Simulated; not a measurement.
## Phonons of BaTiO3 (P4mm) against volume

Wanted: Grüneisen parameters and pressure coefficients of the modes of BaTiO3 (P4mm).

Program: an electronic-structure code. Level of theory: DFT LDA, scalar-relativistic, plane waves, PAW; PAW set soft_1. Results are calculated unless marked as measured.

Most raw output is cut from this account.

The database entry behind the starting cell differs from later determinations by our own check (c/a about 0.6 % short), so it need not match the best structure at ambient conditions.

### 1. Set-up

It takes space group P4mm (No. 99, tetragonal). Conventional cell: a = 4.000 Å, b = 4.000 Å, c = 4.018 Å, α = 90.00°, β = 90.00°, γ = 90.00°. Nearest to O lie 2 Ti at 1.89 to 2.13 Å and 4 Ba at 2.83 Å. Nearest to O lie 2 Ti at 2.00 Å and 4 Ba at 2.79 to 2.88 Å. Nearest to Ti lie 6 O at 1.89 to 2.13 Å. Ba has 12 O at 2.79 to 2.88 Å nearest. Farther neighbours and most contacts between anions are not listed.

As a file:

```cif
data_structure
_symmetry_space_group_name_H-M 'P4mm'
_symmetry_Int_Tables_number 99
_cell_length_a 3.9998
_cell_length_b 3.9998
_cell_length_c 4.0180
_cell_angle_alpha 90.000
_cell_angle_beta 90.000
_cell_angle_gamma 90.000
_cell_volume 64.28
loop_
_atom_site_label
_atom_site_type_symbol
_atom_site_symmetry_multiplicity
_atom_site_Wyckoff_symbol
_atom_site_fract_x
_atom_site_fract_y
_atom_site_fract_z
_atom_site_occupancy
O1 O 1 b 0.50000 0.50000 0.01900 1
O2 O 2 c 0.50000 0.00000 0.51700 1
Ti1 Ti 1 b 0.50000 0.50000 0.49000 1
Ba1 Ba 1 a 0.00000 0.00000 0.00000 1
```

### 2. A rough relaxation first

A rough relaxation comes first, because large forces or stress need no tight tolerances yet.

input.yaml

```yaml
crystal:
  lattice:
    - [3.9998, 0.0, 0.0]
    - [0.0, 3.9998, 0.0]
    - [0.0, 0.0, 4.018]
  atoms:
    - { symbol: O, position: [0.5, 0.5, 0.019] }
    - { symbol: O, position: [0.5, 0.0, 0.517] }
    - { symbol: O, position: [0.0, 0.5, 0.517] }
    - { symbol: Ti, position: [0.5, 0.5, 0.49] }
    - { symbol: Ba, position: [0.0, 0.0, 0.0] }
kpoints:
  mp_grid: { grid: [6, 6, 6] }
hamiltonian:
  xc: lda
  pseudopotentials: { kind: paw, paw: { folder: soft_1 }, xc_functional: pbe }
scf:
  occupations: { method: gaussian, width: 0.1 }
output:
  forces: true
  stress: true
  eigenvalues: true
relax:
  adjacent_minimum: "off"
  f_tol: 0.05
  max_steps: 80
  cell: { stress_tol: 0.5 }
```

Started as:

```sh
dft run input.yaml --threads 4 --pin off --max-ram 16384MiB --backend cpu --events-out ev --progress --plain --runs-dir out
```

It took 20 s on 4 threads of Arm Neoverse V1, shared host; peak memory 0.44 GiB; 76 s of CPU time.

Step by step:

```tsv
step	energy less that of the first step (eV)	largest force component (eV/Å)	pressure (GPa)	volume (Å³)
1	0.0000	0.4241	-8.53	64.28
2	-0.0952	0.0885	1.00	60.94
3	-0.0954	0.0800	-0.05	61.30
4	-0.0958	0.0384	-0.13	61.32
5	-0.0960	0.0343	-0.01	61.28
6	-0.0961	0.0371	0.06	61.27
7	-0.0962	0.0348	0.10	61.28
8	-0.0962	0.0185	0.11	61.32
9	-0.0961	0.0075	0.04	61.36
10*	-0.0881	0.0078	-0.16	61.36
```

Relaxation steps marked * repeat the geometry before them on a plane-wave basis chosen anew for their cell, so energy and pressure can jump there.

Forces are held to the 8 operations that the run works with; a distortion that breaks them can't arise in this run.

```tsv
conventional cell, symmetrised	before	after	change
a (Å)	4.000	3.927	-1.8 %
b (Å)	4.000	3.927	-1.8 %
c (Å)	4.018	3.978	-1.0 %
volume (Å³/atom)	12.86	12.27	-4.5 %
```

The atoms that moved most (Å, as changes of fractional coordinates times the final cell):

```tsv
atom	dx	dy	dz	length
O1	0.000	0.000	0.014	0.014
O2	0.000	0.000	-0.006	0.006
O3	0.000	0.000	-0.006	0.006
Ti4	0.000	0.000	-0.006	0.006
```

Final coordinates:

```cif
data_structure
_symmetry_space_group_name_H-M 'P 1'
_symmetry_Int_Tables_number 1
_cell_length_a 3.9274
_cell_length_b 3.9274
_cell_length_c 3.9784
_cell_angle_alpha 90.000
_cell_angle_beta 90.000
_cell_angle_gamma 90.000
_cell_volume 61.36
loop_
_atom_site_label
_atom_site_type_symbol
_atom_site_fract_x
_atom_site_fract_y
_atom_site_fract_z
_atom_site_occupancy
O1 O 0.50000 0.50000 0.02263 1
O2 O 0.50000 0.00000 0.51547 1
O3 O 0.00000 0.50000 0.51547 1
Ti4 Ti 0.50000 0.50000 0.48850 1
Ba5 Ba 0.00000 0.00000 0.00093 1
```

Numbers from this step:

```yaml
pressure: -0.1563 GPa
gap_on_the_k_mesh: 1.851 eV
volume_per_atom: 12.27 Å³
```

In this step the volume went from 12.86 to 12.27 Å³/atom.

### 3. Relaxation

Harmonic phonons are second derivatives at a point where the forces vanish, and they are wanted at zero stress, so atoms and cell are relaxed first.

input.yaml

```yaml
crystal:
  lattice:
    - [3.9273737303, 0.0, 0.0]
    - [0.0, 3.9273737303, 0.0]
    - [0.0, 0.0, 3.9783895764]
  atoms:
    - { symbol: O, position: [0.5, 0.5, 0.0226313522] }
    - { symbol: O, position: [0.5, 0.0, 0.5154664812] }
    - { symbol: O, position: [0.0, 0.5, 0.5154664812] }
    - { symbol: Ti, position: [0.5, 0.5, 0.4885019576] }
    - { symbol: Ba, position: [0.0, 0.0, 0.0009337278] }
kpoints:
  mp_grid: { grid: [8, 8, 8] }
hamiltonian:
  xc: lda
  pseudopotentials: { kind: paw, paw: { folder: soft_1 }, xc_functional: pbe }
scf:
  occupations: { method: gaussian, width: 0.02 }
output:
  forces: true
  stress: true
  eigenvalues: true
  write_density: true
  write_potential: true
  elf: true
  volumetric_format: npy
relax:
  adjacent_minimum: "off"
  f_tol: 0.005
  max_steps: 80
  cell: { stress_tol: 0.05 }
```

Wall time 27 s (4 threads); peak memory 0.49 GiB; 1.8 min of CPU time.

Little changed from the start: no atom moved by 0.005 Å and no cell edge by 0.1 %.

Numbers from this step:

```
pressure          : -0.009973 GPa
gap on the k-mesh : 1.852 eV
volume per atom   : 12.26 Å³
```

Valence density in the ac plane at fractional y = 0.500, with atoms of O and Ti within 0.2 Å of it. It is the smooth field of the valence electrons, not physical close to the nuclei.

Ten even steps from '_' (0 e/Å³) to '@' (11 e/Å³), each cell a mean:
```
__________..--==--..________
____________......__________
____________________________
____________________________
::..________..::..________..
++--..____::++**==..____::==
##==..__..==%%@@##::____::++
==--..____--##@@**::____..--
....______..--++--..______..
____________....____________
____________________________
__________..::::..__________
__________::==++--..________
__________::++##==..________
```
Columns run along a (3.9 Å), rows up along c (4.0 Å). Atoms in or near the plane, at fractional coordinates: O at (0.50, 0.02), O at (0.00, 0.52), Ti at (0.50, 0.49).

Electrostatic potential energy in the ac plane at fractional y = 0.500, with atoms of O and Ti within 0.2 Å of it. With pseudopotentials it is smooth inside the atoms' cores, unlike the true potential.

Ten even steps from '0' (-33 eV) to '9' (15 eV), each cell a mean:
```
99999521269999
99999854699999
99999988899999
99998766689999
45897422358975
01585100026841
00474100015730
02674100025841
46886210137885
99998543468999
99999876789999
99999743489999
99999410159999
99998300159999
```
Columns run along a (3.9 Å; values clipped at the 3rd and 97th percentile), rows up along c (4.0 Å). Atoms in or near the plane, at fractional coordinates: O at (0.50, 0.02), O at (0.00, 0.52), Ti at (0.50, 0.49).

ELF in the ac plane at fractional y = 0.500, with atoms of O and Ti within 0.2 Å of it. It is the smooth field of the valence electrons, not physical close to the nuclei.

Ten even steps from '_' (0.01) to '@' (0.82), each cell a mean:
```
______--%%@@@@%%@@@@##::____
______::++@@@@@@@@%%==..____
==--....::==++++++--....::==
%%%%++::__..::::..____--**%%
@@@@%%==..--**##**::..++@@@@
**%%@@==::##@@@@@@**::**@@%%
--##@@====%%%%##%%##--**@@**
##@@@@==--%%%%%%@@##::++@@%%
@@@@%%--::**%%%%%%==..==@@@@
%%##==....::--==--..__::++##
--::....::==++++++==::....--
______::**@@@@@@@@%%++..____
____..==%%@@##**%%@@##--____
____..++@@@@**==##@@%%--____
```
Columns run along a (3.9 Å), rows up along c (4.0 Å). Atoms in or near the plane, at fractional coordinates: O at (0.50, 0.02), O at (0.00, 0.52), Ti at (0.50, 0.49).

In this step the volume went from 12.27 to 12.26 Å³/atom.

### 4. Tight relaxation

Phonons need small forces and stress, so the relaxation is finished with tight tolerances on 8×8×8 k points.

input.yaml

```yaml
crystal:
  lattice:
    - [3.9269851605, 0.0, 0.0]
    - [0.0, 3.9269851605, 0.0]
    - [0.0, 0.0, 3.9747338437]
  atoms:
    - { symbol: O, position: [0.5, 0.5, 0.022099913] }
    - { symbol: O, position: [0.5, 0.0, 0.515471205] }
    - { symbol: O, position: [0.0, 0.5, 0.515471205] }
    - { symbol: Ti, position: [0.5, 0.5, 0.4888947748] }
    - { symbol: Ba, position: [0.0, 0.0, 0.0010629022] }
kpoints:
  mp_grid: { grid: [8, 8, 8] }
hamiltonian:
  xc: lda
  pseudopotentials: { kind: paw, paw: { folder: soft_1 }, xc_functional: pbe }
scf:
  occupations: { method: fixed }
output:
  forces: true
  stress: true
  eigenvalues: true
relax:
  adjacent_minimum: "off"
  f_tol: 0.001
  max_steps: 60
  cell: { stress_tol: 0.01 }
```

It took 12 s on 4 threads; peak memory 0.48 GiB.

Little changed from the start: no atom moved by 0.005 Å and no cell edge by 0.1 %.

Numbers from this step:

* pressure: -7.61e-5 GPa

The largest force component left is 0.57 meV/Å and the pressure is 0.000 GPa, within the tolerances set. The cell now holds 12.26 Å³/atom.

### 5. Modes at rest

The modes at rest are the reference of the series, and the response to a field gives the dielectric tensor and the Born charges.

input.yaml, the sections that differ from step 4:

```yaml
crystal:
  lattice:
    - [3.9269707424, 0.0, 0.0]
    - [0.0, 3.9269707424, 0.0]
    - [0.0, 0.0, 3.9745617813]
  atoms:
    - { symbol: O, position: [0.5, 0.5, 0.0221038339] }
    - { symbol: O, position: [0.5, 0.0, 0.5154553453] }
    - { symbol: O, position: [0.0, 0.5, 0.5154553453] }
    - { symbol: Ti, position: [0.5, 0.5, 0.4888978276] }
    - { symbol: Ba, position: [0.0, 0.0, 0.001087648] }
output:
  eigenvalues: true
phonons:
  method: dfpt
  dielectric: true
  rigid_motions: translations
  raman: true
# kpoints, hamiltonian, scf: as in step 4
# relax: removed
```

Run time: 5.1 min. Hardware: 4 threads; peak memory 1.9 GiB.

Numbers from this step:

* sum-rule residual before enforcement: 1.62e-4 eV/Å²
* miss of the charge sum rule: 6.45e-4 e
* estimated error of the dielectric tensor: 0.02283
* estimated error of the Born charges: 0.02835 e
* point group: 4mm
* highest optical mode at the zone centre (no LO-TO term): 508.5 cm⁻¹
* lowest optical zone-centre mode: -94.93 cm⁻¹
* mean high-frequency dielectric constant: 6.384
* largest Born charge (third of the trace): 6.853 e
* top of the zone-centre spectrum with the field: 711.6 cm⁻¹

Without the LO-TO term. Patterns of degenerate modes are one choice out of their space. Modes at Γ, with each element's share of the kinetic energy (negative means imaginary):

```tsv
mode	frequency (cm⁻¹)	symmetry	O %	Ti %	Ba %
1	-94.9	E	55	45	0
2	-94.9	E	55	45	0
3	0.0	acoustic	21	21	59
4	0.0	acoustic	21	21	59
5	0.0	acoustic	21	21	59
6	174.2	A1	41	18	40
7	179.1	E	26	33	41
8	179.1	E	26	33	41
9	261.4	A1	38	61	1
10	288.3	E	100	0	0
11	288.3	E	100	0	0
12	288.6	B1	100	0	0
13	481.0	E	99	1	0
14	481.0	E	99	1	0
15	508.5	A1	100	0	0
```

Displacements in mode 1 (-94.9 cm⁻¹), the largest set to 1:
```
O1   0.00 -0.59  0.00
O2   0.00 -1.00  0.00
O3   0.00 -0.72  0.00
Ti4  0.00  0.72  0.00
Ba5  0.00  0.02  0.00
```

Displacements in mode 10 (288.3 cm⁻¹), the largest set to 1:
```
O1   0.08  1.00  0.00
O2  -0.07  0.02  0.00
O3   0.00 -0.92  0.00
Ti4  0.00 -0.02  0.00
Ba5  0.00 -0.01  0.00
```

Optical modes at the zone centre, without and with the macroscopic field of the longitudinal modes; each column is sorted by frequency, so a row need not hold one and the same mode. Modes with and without the field, by row:

```tsv
rank among optical modes	no field (cm⁻¹)	q along (1, 0, 0) (cm⁻¹)	q along (0, 0, 1) (cm⁻¹)
1	-94.9	-94.9	-94.9
2	-94.9	174.2	-94.9
3	174.2	176.4	179.1
4	179.1	179.1	179.1
5	179.1	261.4	187.3
6	261.4	288	288.3
7	288.3	288.3	288.3
8	288.3	288.6	288.6
9	288.6	454.1	458.8
10	481	481	481
11	481	508.5	481
12	508.5	685.3	711.6
```

Born charge (rows field, columns displacement) (e), principal values of the symmetric part by kind of site:

```tsv
atom	atoms with these values	low	middle	high	mean
O1	1	-5.02	-2.09	-2.09	-3.07
O2	2	-5.66	-2.17	-2.03	-3.29
Ti4	1	6.26	7.15	7.15	6.85
Ba5	1	2.77	2.77	2.83	2.79
```

In full for Ti4:

```
7.15 0.00 0.00
0.00 7.15 0.00
0.00 0.00 6.26
```

High-frequency dielectric tensor:

```
6.56 0.00 0.00
0.00 6.56 0.00
0.00 0.00 6.04
```

Transverse modes; imaginary modes are left out. Lines of the infrared spectrum (strongest = 100):

```tsv
position (cm⁻¹)	relative intensity
174	16
179	6.7
261	100
288	0.4
289	0.0
481	19
508	21
```

Activity x (w_L - w)^4 (n + 1)/w, 532 nm, 300 K; imaginary modes are left out; the tensors are static ones, while 532 nm light lies above the computed direct gap, where resonance would change the heights; modes without the macroscopic field alone. Lines of the Raman spectrum (strongest = 100):

```tsv
position (cm⁻¹)	relative intensity
174	2.6
179	0.1
261	100
288	2.4
289	0.4
481	0.9
508	27
```

Before it was imposed, the acoustic sum rule was missed by 1.6e-4 eV/Å² and the charge sum rule by 6.5e-4 e. Small misses are needed for a sound result but don't prove that mesh and cutoff are converged. The lowest optical mode is imaginary, 94.9i cm⁻¹, so the energy falls along it.

### 6. A member of the series: 1.06 times the volume at rest

The cell is set to 1.06 times the volume at rest, and shape and atoms relax at that volume.

input.yaml, the sections that differ from step 5:

```yaml
crystal:
  lattice:
    - [3.9747077964, 0.0, 0.0]
    - [0.0, 3.9747077964, 0.0]
    - [0.0, 0.0, 4.1124443608]
  atoms:
    - { symbol: O, position: [0.5, 0.5, 0.0334522634] }
    - { symbol: O, position: [0.5, 0.0, 0.518524983] }
    - { symbol: O, position: [0.0, 0.5, 0.518524983] }
    - { symbol: Ti, position: [0.5, 0.5, 0.4784034928] }
    - { symbol: Ba, position: [0.0, 0.0, -0.0059057221] }
output:
  forces: true
  stress: true
  eigenvalues: true
relax:
  adjacent_minimum: "off"
  f_tol: 0.001
  max_steps: 60
  cell: { stress_tol: 0.01, fix: [volume] }
# kpoints, hamiltonian, scf: as in step 5
# phonons: removed
```

It took 36 s on 4 threads; peak memory 0.49 GiB; 2.3 min of CPU time.

Relaxation path:

```tsv
step	energy less that of the first step (eV)	largest force component (eV/Å)	pressure (GPa)	volume (Å³)
1	0.0000	0.2165	-8.04	64.97
2	-0.0009	0.2376	-7.80	64.97
3	-0.0023	0.1866	-7.59	64.97
4	-0.0043	0.0451	-6.91	64.97
5	-0.0048	0.0036	-6.77	64.97
6	-0.0048	0.0006	-6.77	64.97
7*	-0.0050	0.0003	-6.77	64.97
8	-0.0050	0.0006	-6.72	64.97
9*	-0.0051	0.0006	-6.72	64.97
```

Relaxation steps marked * repeat the geometry before them on a plane-wave basis chosen anew for their cell, so energy and pressure can jump there.

Forces are held to the 8 operations that the run works with; a distortion that breaks them can't arise in this run.

```tsv
conventional cell, symmetrised	before	after	change
a (Å)	3.975	3.954	-0.5 %
b (Å)	3.975	3.954	-0.5 %
c (Å)	4.112	4.156	+1.1 %
volume (Å³/atom)	12.99	12.99	-0.0 %
```

The atoms that moved most (Å, as changes of fractional coordinates times the final cell):

```tsv
atom	dx	dy	dz	length
O1	0.000	0.000	0.026	0.026
Ba5	0.000	0.000	-0.020	0.020
Ti4	0.000	0.000	-0.020	0.020
O2	0.000	0.000	0.007	0.007
O3	0.000	0.000	0.007	0.007
```

The relaxed structure:

```cif
data_structure
_symmetry_space_group_name_H-M 'P 1'
_symmetry_Int_Tables_number 1
_cell_length_a 3.9537
_cell_length_b 3.9537
_cell_length_c 4.1563
_cell_angle_alpha 90.000
_cell_angle_beta 90.000
_cell_angle_gamma 90.000
_cell_volume 64.97
loop_
_atom_site_label
_atom_site_type_symbol
_atom_site_fract_x
_atom_site_fract_y
_atom_site_fract_z
_atom_site_occupancy
O1 O 0.50000 0.50000 0.03976 1
O2 O 0.50000 0.00000 0.52011 1
O3 O 0.00000 0.50000 0.52011 1
Ti4 Ti 0.50000 0.50000 0.47367 1
Ba5 Ba 0.00000 0.00000 0.98936 1
```

Numbers from this step:

```yaml
pressure: -6.724 GPa
gap_on_the_k_mesh: 1.809 eV
volume_per_atom: 12.99 Å³
```

The largest force component left is 0.58 meV/Å, at a pressure of -6.72 GPa.

### 7. Zone-centre modes of the member: 1.06 times the volume at rest

The zone-centre modes follow for 1.06 times the volume at rest, with the response to a field.

input.yaml, the sections that differ from step 6:

```yaml
crystal:
  lattice:
    - [3.9536977366, 0.0, 0.0]
    - [0.0, 3.9536977366, 0.0]
    - [0.0, 0.0, 4.1562677792]
  atoms:
    - { symbol: O, position: [0.5, 0.5, 0.0397587317] }
    - { symbol: O, position: [0.5, 0.0, 0.5201079391] }
    - { symbol: O, position: [0.0, 0.5, 0.5201079391] }
    - { symbol: Ti, position: [0.5, 0.5, 0.4736694029] }
    - { symbol: Ba, position: [0.0, 0.0, -0.0106440128] }
output:
  eigenvalues: true
phonons:
  method: dfpt
  dielectric: true
  rigid_motions: translations
# kpoints, hamiltonian, scf: as in step 6
# relax: removed
```

Wall time 3.2 min (4 threads); peak memory 2 GiB.

This step gave:

| Item | Value |
| --- | --- |
| sum-rule residual before enforcement | 3.51e-5 eV/Å² |
| miss of the charge sum rule | 0.001007 e |
| estimated error of the dielectric tensor | 0.01739 |
| estimated error of the Born charges | 0.02460 e |
| highest optical mode at the zone centre (no LO-TO term) | 563.6 cm⁻¹ |
| lowest optical zone-centre mode | -111.7 cm⁻¹ |
| mean high-frequency dielectric constant | 5.921 |
| largest Born charge (third of the trace) | 6.218 e |
| top of the zone-centre spectrum with the field | 731.7 cm⁻¹ |

Without the LO-TO term. Patterns of degenerate modes are one choice out of their space. Modes at Γ, with each element's share of the kinetic energy (negative means imaginary):

```tsv
mode	frequency (cm⁻¹)	symmetry	O %	Ti %	Ba %
1	-111.7	E	57	43	0
2	-111.7	E	57	43	0
3	0.0	acoustic	21	21	59
4	0.0	acoustic	21	21	59
5	0.0	acoustic	21	21	59
6	145.8	A1	39	21	40
7	159.1	E	26	33	41
8	159.1	E	26	33	41
9	273.4	B1	100	0	0
10	287.5	E	99	1	0
11	287.5	E	99	1	0
12	369.2	A1	49	50	1
13	454.9	E	97	3	0
14	454.9	E	97	3	0
15	563.6	A1	92	8	0
```

Transverse modes; imaginary modes are left out. Lines of the infrared spectrum (strongest = 100):

```tsv
position (cm⁻¹)	label	relative intensity
146	A1	28
159	E	14
273	B1	0.0
288	E	8.0
369	A1	100
455	E	28
564	A1	100
```

Without the LO-TO term the lowest optical mode is imaginary, 111.7i cm⁻¹, so the energy falls along it, and the highest lies at 563.6 cm⁻¹.

Between step 5 and this run (volume ratio 1.06) the value for the highest optical mode at the zone centre (no LO-TO term) moves from 509 cm⁻¹ to 564 cm⁻¹ (+11 %).

### 8. Relaxation of a member: 0.9 times the volume at rest

The cell is set to 0.9 times the volume at rest, and shape and atoms relax at that volume.

input.yaml, the sections that differ from step 7:

```yaml
crystal:
  lattice:
    - [3.8067040858, 0.0, 0.0]
    - [0.0, 3.8067040858, 0.0]
    - [0.0, 0.0, 3.8067017898]
  atoms:
    - { symbol: O, position: [0.5, 0.5, 0.0085826932] }
    - { symbol: O, position: [0.5, 0.0, 0.5085890178] }
    - { symbol: O, position: [0.0, 0.5, 0.5085890178] }
    - { symbol: Ti, position: [0.5, 0.5, 0.5086297134] }
    - { symbol: Ba, position: [0.0, 0.0, 0.0086095578] }
output:
  forces: true
  stress: true
  eigenvalues: true
relax:
  adjacent_minimum: "off"
  f_tol: 0.001
  max_steps: 60
  cell: { stress_tol: 0.01, fix: [volume] }
# kpoints, hamiltonian, scf: as in step 7
# phonons: removed
```

Elapsed: 9.1 s, on 4 threads; peak memory 0.45 GiB.

Little changed from the start: no atom moved by 0.005 Å and no cell edge by 0.1 %.

Numbers from this step:

```
pressure          : 24.26 GPa
gap on the k-mesh : 1.906 eV
volume per atom   : 11.03 Å³
```

The largest force component left is 0.90 meV/Å, at a pressure of 24.26 GPa.

[end of part 1 of 2]

[Logs are printed without paths, hosts, clocks, repeated set-up lines and the standing remarks that a program may print on its own settings, such as how far it seeks lower states.]

[Hosts, paths, dates, database ids (printed as entryN), source tags and the programs' standing remarks are cut or masked in the printed files.]
